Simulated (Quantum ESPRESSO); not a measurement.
# PbS (Galena): zone-centre phonons

Aim: the zone-centre modes of PbS (Galena).

Program: Quantum ESPRESSO 7.5. Level of theory: DFT LDA, scalar-relativistic, plane waves, PseudoDojo norm-conserving pseudopotentials. Results are calculated unless marked as measured.

Report form: the programs' logs are mostly left out.

The database entry behind the starting cell differs from later determinations by our own check (about 0.1 % short), so it need not match the best structure at ambient conditions.

**1. Starting point**

The structure is cubic, space group Fm-3m (No. 225). Conventional cell: a = 5.931 Å, b = 5.931 Å, c = 5.931 Å, α = 90.00°, β = 90.00°, γ = 90.00°. Pb has 6 S at 2.97 Å nearest. Nearest to S lie 6 Pb at 2.97 Å. Farther neighbours and most contacts between anions are not listed.

**2. A probe with smearing**

Before anything dear is run, a loose run with smearing shows whether this is a metal and how far the cell is from rest.

Contents of probe.in:

```
&CONTROL
  calculation = 'scf'
  prefix      = 'x'
  outdir      = './tmp'
  pseudo_dir  = './pseudo'
  tprnfor     = .true.
  tstress     = .true.
  verbosity   = 'high'
/
&SYSTEM
  ibrav       = 0
  nat         = 2
  ntyp        = 2
  ecutwfc     = 56.0
  occupations = 'smearing'
  smearing    = 'gaussian'
  degauss     = 0.01
/
&ELECTRONS
  conv_thr         = 1.0d-07
  mixing_beta      = 0.7
  electron_maxstep = 100
/
ATOMIC_SPECIES
 Pb    207.2000  Pb.upf
 S      32.0600  S.upf
CELL_PARAMETERS angstrom
     0.000000000    2.965750000    2.965750000
     2.965750000    0.000000000    2.965750000
     2.965750000    2.965750000    0.000000000
ATOMIC_POSITIONS crystal
 Pb     0.000000000   0.000000000   0.000000000
 S      0.500000000   0.500000000   0.500000000
K_POINTS automatic
 6 6 6 0 0 0
```

Started as:

```bash
$ OMP_NUM_THREADS=1 mpirun -n 4 pw.x -nk 4 -in probe.in > probe.out
```

Wall time 9.5 s (4 MPI ranks of Intel Xeon at 2.50GHz (Skylake/Cascade Lake), shared host).

Read from the output:

| Quantity | Value |
| --- | --- |
| volume per atom | 26.09 Å³ |
| pressure | -2.655 GPa |
| gap on the k-mesh | 0.2440 eV |

A gap of 0.24 eV on this mesh is too small to trust, so smearing is kept; the start stands at -2.7 GPa.

**3. Relaxation**

The relaxation runs at a cutoff a fifth above that of the response, since stress converges more slowly with the basis than frequencies do. Forces and stress are brought to rest with tight thresholds.

Contents of relax.in:

```
&CONTROL
  calculation   = 'vc-relax'
  prefix        = 'x'
  outdir        = './tmp'
  pseudo_dir    = './pseudo'
  tprnfor       = .true.
  tstress       = .true.
  forc_conv_thr = 2.0d-05
  etot_conv_thr = 1.0d-07
  nstep         = 40
/
&SYSTEM
  ibrav       = 0
  nat         = 2
  ntyp        = 2
  ecutwfc     = 67
  occupations = 'smearing'
  smearing    = 'gaussian'
  degauss     = 0.002
/
&ELECTRONS
  conv_thr         = 1.0d-11
  mixing_beta      = 0.7
  electron_maxstep = 100
/
&IONS
/
&CELL
  press_conv_thr = 0.2
/
ATOMIC_SPECIES
 Pb    207.2000  Pb.upf
 S      32.0600  S.upf
CELL_PARAMETERS angstrom
     0.000000000    2.965750000    2.965750000
     2.965750000    0.000000000    2.965750000
     2.965750000    2.965750000    0.000000000
ATOMIC_POSITIONS crystal
 Pb     0.000000000   0.000000000   0.000000000
 S      0.500000000   0.500000000   0.500000000
K_POINTS automatic
 10 10 10 0 0 0
```

Started as:

```bash
$ OMP_NUM_THREADS=1 mpirun -n 4 pw.x -nk 4 -in relax.in > relax.out
```

Wall time 4.8 min (4 MPI ranks); 14 min of CPU time.

Step by step:

| step | energy less that of the first step (eV) | largest force (eV/Å) | pressure (GPa) | volume (Å³) |
| --- | --- | --- | --- | --- |
| 1 | 0.0000 | 0.0000 | -2.57 | 52.17 |
| 2 | -0.0094 | 0.0000 | -1.84 | 51.49 |
| 3 | -0.0174 | 0.0000 | -0.66 | 50.48 |
| 4 | -0.0185 | 0.0000 | 0.03 | 49.93 |
| 5 | -0.0185 | 0.0000 | 0.00 | 49.96 |
| 6 | -0.0185 | 0.0000 | 0.00 | 49.96 |
| 7 | -0.0185 | 0.0000 | 0.00 | 49.96 |

| conventional cell, symmetrised | before | after | change |
| --- | --- | --- | --- |
| a (Å) | 5.931 | 5.846 | -1.4 % |
| b (Å) | 5.931 | 5.846 | -1.4 % |
| c (Å) | 5.931 | 5.846 | -1.4 % |
| volume (Å³/atom) | 26.09 | 24.98 | -4.2 % |

Final coordinates:

```
Pb S
1.0
     0.00000    2.92319    2.92319
     2.92319    0.00000    2.92319
     2.92319    2.92319    0.00000
Pb S
1 1
Direct
  0.00000 0.00000 0.00000
  0.50000 0.50000 0.50000
```

The last row of the table of steps is pw.x's closing run on a basis chosen anew for the final cell, so its energy can jump.

This step gave:

```yaml
volume_per_atom: 24.98 Å³
pressure: -0.001 GPa
gap_on_the_k_mesh: 0.07800 eV
```

The volume changes by -4.2 % from the cell with which this run began.

**4. Self-consistent run for the response**

Perturbation theory inherits every error of the wavefunctions, so the threshold is set near the limit of the arithmetic. Smearing stays on, as the first look found no gap above 0.3 eV.

Contents of scf.in:

```
&CONTROL
  calculation = 'scf'
  prefix      = 'x'
  outdir      = './tmp'
  pseudo_dir  = './pseudo'
  tprnfor     = .true.
  tstress     = .true.
/
&SYSTEM
  ibrav       = 0
  nat         = 2
  ntyp        = 2
  ecutwfc     = 56.0
  occupations = 'smearing'
  smearing    = 'gaussian'
  degauss     = 0.002
/
&ELECTRONS
  conv_thr         = 1.0d-12
  mixing_beta      = 0.7
  electron_maxstep = 100
/
ATOMIC_SPECIES
 Pb    207.2000  Pb.upf
 S      32.0600  S.upf
CELL_PARAMETERS angstrom
     0.000000000    2.923189136    2.923189136
     2.923189136    0.000000000    2.923189136
     2.923189136    2.923189136    0.000000000
ATOMIC_POSITIONS crystal
 Pb     0.000000000   0.000000000   0.000000000
 S      0.500000000   0.500000000   0.500000000
K_POINTS automatic
 10 10 10 0 0 0
```

Started as:

```bash
$ OMP_NUM_THREADS=1 mpirun -n 4 pw.x -nk 4 -in scf.in > scf.out
```

Wall time 36 s (4 MPI ranks); 1.7 min of CPU time.

Read from the output:

```yaml
pressure: -0.005 GPa
```

The cell stands at -0.005 GPa, close enough for phonons.

**5. Zone-centre response**

At q = 0 one unit cell holds all displacements; symmetry groups them into irreducible representations that are solved one by one. With smeared occupations no response to a homogeneous field can be asked.

Contents of ph.in:

```
phonons
&INPUTPH
  prefix       = 'x'
  outdir       = './tmp'
  fildyn       = 'g.dyn'
  tr2_ph       = 1.0d-18
  alpha_mix(1) = 0.4
  nmix_ph      = 8
/
0.000000000000 0.000000000000 0.000000000000
```

Started as:

```bash
$ OMP_NUM_THREADS=1 mpirun -n 4 ph.x -nk 4 -in ph.in > ph.out
```

Elapsed: 4.8 min, on 4 MPI ranks.

This step gave:

| Property | Result |
| --- | --- |
| largest acoustic frequency at the zone centre before the sum rule | -1.3 cm⁻¹ |
| highest optical zone-centre mode (no LO-TO term) | 57.34 cm⁻¹ |
| lowest optical zone-centre mode | 57.34 cm⁻¹ |

The acoustic modes at Γ come out as far as 1.3 cm⁻¹ from zero, where they should vanish, a small numerical error.

**6. Zone-centre analysis**

A rigid shift of the crystal must cost nothing, but grids and finite bases break this; the acoustic sum rule is imposed before the matrix is diagonalised again.

Contents of dynmat.in:

```
&INPUT
  fildyn = 'g.dyn'
  asr    = 'simple'
  fileig = 'dynmat.eig'
/
```

Started as:

```bash
$ dynmat.x -in dynmat.in > dynmat.out
```

It took 0.92 s on 1 thread.

This step gave:

* highest optical zone-centre mode (no LO-TO term): 57.35 cm⁻¹
* lowest optical zone-centre mode: 57.35 cm⁻¹

Unit eigenvectors of the mass-weighted matrix after the sum rule; no LO-TO term. The modes at Γ (shares of kinetic energy by element, %):

| mode | frequency (cm⁻¹) | symmetry | Pb % | S % |
| --- | --- | --- | --- | --- |
| 1 | 0.0 | acoustic | 87 | 13 |
| 2 | 0.0 | acoustic | 87 | 13 |
| 3 | 0.0 | acoustic | 87 | 13 |
| 4 | 57.4 | T1u | 13 | 87 |
| 5 | 57.4 | T1u | 13 | 87 |
| 6 | 57.4 | T1u | 13 | 87 |

Displacements in mode 5 (57.4 cm⁻¹), the largest set to 1:
```
Pb1  0.03 -0.01 -0.15
S2  -0.19  0.06  1.00
```

The rule moves no optical mode by more than 0.1 cm⁻¹.

**7. What came out**

| Property | Result |
| --- | --- |
| space group after relaxation | Fm-3m |
| volume per atom | 25.0 Å³ |
| gap on the k-mesh | 0.0780 eV |
| highest optical zone-centre mode (no LO-TO term) | 57.4 cm⁻¹ |
| imaginary optical modes at the zone centre (no q mesh in this session) | none |

What this shows: At the LDA level the optical modes of PbS (Galena) at the zone centre lie at 57 cm⁻¹. The gap of the first level, 0.078 eV, is of the size of the smearing, so its band edges are partly filled; its soft modes are unreliable, and so are shifts counted from them. Left out of this account: PBE with PseudoDojo NC, since it is gradient-corrected and no frozen-mode check or second program bears its response out; PBEsol with PseudoDojo NC, since it is gradient-corrected and no frozen-mode check or second program bears its response out. What is said of the levels holds for those shown. These are harmonic frequencies at zero temperature: anharmonic shifts and linewidths and thermal expansion are left out. Spin-orbit coupling is left out, which can matter for the heavy elements here.

[Host names and launcher messages were left out of these logs when they were recorded.]

[Logs are printed without paths, hosts, clocks, repeated set-up lines and the standing remarks that a program may print on its own settings, such as how far it seeks lower states.]

[Hosts, paths, dates, database ids (printed as entryN), source tags and the programs' standing remarks are cut or masked in the printed files.]
